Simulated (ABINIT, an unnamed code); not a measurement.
# A GW chain in ABINIT: LiH2N (P-42_1m), part 3 of 3

Wanted: ground state, empty states, screening and self-energy for LiH2N (P-42_1m).

ABINIT 10.8.3; LDA and many-body steps on it, plane waves. Known limits of the many-body steps: not at the basis limit; coarse k mesh.

So far. Step 4 (Empty states on the mesh, 4×4×2 mesh, 115 bands): On this mesh the gap is 3.308 eV. Step 5 (Screening, 4×4×2 mesh, 107 bands, screening to 176.9 eV): Local fields lower ε∞ by 11 %. On a Γ-centred mesh this coarse the value itself is usually too large, while a short band sum pulls it down.

### 6. Self-energy, 4×4×2 mesh, 107 bands, screening to 176.9 eV

The self-energy is evaluated for the states that the input lists, and the levels follow from it, in one-shot runs by the linearised quasiparticle equation.

This step: G0W0 on LDA, plane waves, norm-conserving pseudopotentials.

The input, run.abi:

```
acell 3*1.0 Angstrom
rprim 
  3.549629640000 0.000000000000 0.000000000000
  0.000000000000 3.549629640000 0.000000000000
  0.000000000000 0.000000000000 4.747717750000
ntypat 3
znucl 3 1 7
natom 8
typat 1 1 2 2 2 2 3 3
xred 
  0.500000000000 0.500000000000 0.000000000000
  0.000000000000 0.000000000000 0.000000000000
  0.155680380000 0.655680380000 0.640877360000
  0.344319620000 0.155680380000 0.359122640000
  0.844319620000 0.344319620000 0.640877360000
  0.655680380000 0.844319620000 0.359122640000
  0.000000000000 0.500000000000 0.780522380000
  0.500000000000 0.000000000000 0.219477620000
pp_dirpath "pseudos"
pseudos "Li.upf, H.upf, N.upf"
ecut 36
ngkpt 4 4 2
nshiftk 1
shiftk 0 0 0
kptopt 1
chksymbreak 0
istwfk *1
occopt 1
irdwfk 1
optdriver 4
nband 107
gwcalctyp 0
ecutsigx 36
symsigma 1
nkptgw 1
kptgw 
  0.0000000000 0.0000000000 0.0000000000
bdgw 
  9 12
ecuteps 6.5
irdscr 1
ppmodel 1
indata_prefix "in"
outdata_prefix "out"
tmpdata_prefix "tmp"
```

On the command line:

```sh
$ OMP_NUM_THREADS=1 mpirun -n 4 abinit run.abi > log
```

Numbers of over 12 decimals in the logs are rounded to 6 here.

What it wrote:

```text
.Version 10.8.3 of ABINIT. v10.8.2 released Aug 2026.

 Symmetries : space group P-4 2_1 m (#113); Bravais tP (primitive tetrag.)
[... echo of the input left out ...]
== DATASET  1 ==================================================================
-   mpi_nproc: 4, omp_nthreads: 1 (-1 if OMP is not activated)

--- !DatasetInfo
iteration_state: {dtset: 1, }
dimensions: {natom: 8, nkpt: 12, mband: 107, nsppol: 1, nspinor: 1, nspden: 1, mpw: 4184, }
cutoff_energies: {ecut:  36.0, pawecutdg:  -1.0, }
electrons: {nelect:   2.00000000E+01, charge:   0.00000000E+00, occopt:   1.00000000E+00, tsmear:   1.00000000E-02, }

 SIGMA: Calculation of the GW corrections

 Based on a program developped by R.W. Godby, V. Olevano, G. Onida, and L. Reining.
 Incorporated in ABINIT by V. Olevano, G.-M. Rignanese, and M. Torrent.
.Using double precision arithmetic ; gwpc =  8

[... cell and pseudopotentials left out ...]
--------------------------------------------------------------------------------

 ==== K-mesh for the wavefunctions ====
 Number of points in the irreducible wedge :    12
[... list of points left out ...]
 Together with  8 symmetry operations and time-reversal symmetry
 yields    32 points in the full Brillouin Zone.

 ==== Q-mesh for screening function ====
 Number of points in the irreducible wedge :    12
[... list of points left out ...]
 Together with  8 symmetry operations and time-reversal symmetry
 yields    32 points in the full Brillouin Zone.

 vcoul_init : cutoff-mode = AUXILIARY_FUNCTION
 q-points for optical limit:   1
     1)      0.000010    0.000020    0.000030
 setmesh: FFT mesh size selected  =    40x   40x   50
          total number of points  =        80000

 Number of electrons calculated from density =   20.0000; Expected =   20.0000
 average of density, n =  0.049543
 r_s =    1.6891
 omega_plasma =   21.4707 [eV]

 === KS Band Gaps ===
  >>>> For spin  1
   Minimum direct gap =   3.3082 [eV], located at k-point      :   0.0000  0.0000  0.0000
   Fundamental gap    =   3.3082 [eV], Top of valence bands at :   0.0000  0.0000  0.0000
                                       Bottom of conduction at :   0.0000  0.0000  0.0000
 SIGMA fundamental parameters:
 PLASMON POLE MODEL  1
 number of plane-waves for SigmaX                 4173
 number of plane-waves for SigmaC and W            311
 number of plane-waves for wavefunctions          4173
 number of bands                                   107
 number of independent spin polarizations            1
 number of spinorial components                      1
 number of k-points in IBZ                          12
 number of q-points in IBZ                          12
 number of symmetry operations                       8
 number of k-points in BZ                           32
 number of q-points in BZ                           32
 number of frequencies for dSigma/dE                 9
 frequency step for dSigma/dE [eV]                0.25
 number of omega for Sigma on real axis              0
 max omega for Sigma on real axis  [eV]           0.00
 zcut for avoiding poles [eV]                     0.10

 EPSILON^-1 parameters (SCR file):
 dimension of the eps^-1 matrix on file            311
 dimension of the eps^-1 matrix used               311
 number of plane-waves for wavefunctions          4173
 number of bands                                   107
 number of q-points in IBZ                          12
 number of frequencies                               2
 number of real frequencies                          1
 number of imag frequencies                          1

 matrix elements of self-energy operator (all in [eV])

 Perturbative Calculation

--- !SelfEnergy_ee
iteration_state: {dtset: 1, }
kpoint     : [   0.000,    0.000,    0.000, ]
spin       : 1
KS_gap     :    3.308
QP_gap     :    5.694
Delta_QP_KS:    2.386
data: !SigmaeeData |
     Band     E0 <VxcDFT>   SigX SigC(E0)      Z dSigC/dE  Sig(E)    E-E0       E
        9  -0.200 -15.852 -20.254   3.025   0.790  -0.266 -16.940  -1.087  -1.287
       10  -0.200 -15.852 -20.254   3.025   0.790  -0.266 -16.940  -1.087  -1.287
       11   3.108 -10.318  -5.653  -3.122   0.842  -0.188  -9.020   1.298   4.406
       12   4.922  -7.800  -3.051  -3.322   0.856  -0.168  -6.578   1.222   6.144

== END DATASET(S) ==============================================================
================================================================================

 -outvars: echo values of variables after computation  --------
           etotal      0.0000000000E+00
            nband         107
             nkpt          12
          spgroup         113
 [... the other variables as echoed above ...]

 Calculation completed.
```

This step gave:

* G0W0 gap on the points computed: 5.693 eV
* starting gap on the mesh: 3.308 eV
* k of the valence top: 0, 0, 0
* k of the conduction bottom: 0, 0, 0
* Z at the valence top: 0.79
* Z at the conduction bottom: 0.842
* least direct G0W0 gap on the computed points: 5.693 eV

The gap on the mesh goes from 3.31 eV to 5.69 eV, a correction of +2.38 eV.

Limits: finite bands, cutoff and mesh; coarse k mesh. v1 is the top filled band, c1 the lowest empty one. Levels before and after the correction, in eV, zero at the valence-band top of each column:

```tsv
	conduction bottom	valence top
Kohn-Sham	3.31	0.00
G0W0	5.69	0.00
```

```tsv
	level	energy (eV)
Kohn-Sham	Γ v2-v1	0.000
Kohn-Sham	Γ c1	3.308
Kohn-Sham	Γ c2	5.121
G0W0	Γ v2-v1	0.000
G0W0	Γ c1	5.693
G0W0	Γ c2	7.431
```

### 8. Summary of results

| Item | Value |
| --- | --- |
| LDA gap | 3.31 eV, direct |
| G0W0 gap on the mesh | 5.69 eV |
| GW settings | 4×4×2 mesh, 107 bands, screening to 176.9 eV, Godby-Needs plasmon pole |
| known limits | not at the basis limit; coarse k mesh |

What this shows: G0W0 moves the gap on the mesh from 3.31 eV to 5.69 eV (+2.38 eV), with Z of 0.79 and 0.84 at the edges. Local fields lower the RPA ε∞ on this mesh from 3.12 to 2.78; a Γ-centred mesh this coarse tends to raise both, most where the direct gap is narrow, while a short band sum lowers them. Only 1 of the mesh's irreducible points was corrected, so a valley elsewhere could overtake. The dearest step here is «empty states on the mesh». Bands and cutoff are finite, so the gap is not at the basis limit. The miss can reach some tenths of an eV and take either sign; the mesh is an error of its own. In the G0W0 run levels were corrected at 1 k point alone, so a gap called «on the mesh» is the least over those, and an edge elsewhere would be missed. The 4×4×2 mesh is coarse for this cell, which bears on the long-range parts of exchange and screening.

[Paths, hosts, dates, memory and timing lines, banners, echoed tables and standing remarks are left out of the program output.]

[Logs are printed without paths, hosts, clocks, repeated set-up lines and the standing remarks that a program may print on its own settings, such as how far it seeks lower states.]

[Runs of the session that timed out or met a known fault of the program may be left out.]

[Hosts, paths, dates, database ids (printed as entryN), source tags and the programs' standing remarks are cut or masked in the printed files.]

[G0W0 gaps are taken among the corrected bands and points alone; a level outside them can change the order at an edge.]

[Where the unnamed code stands beside ABINIT at settings called matched, ABINIT's density can come from a denser mesh and the files from another edition; pairs whose starting gaps differed by over 0.03 eV were left out, so agreement reads better than it is.]
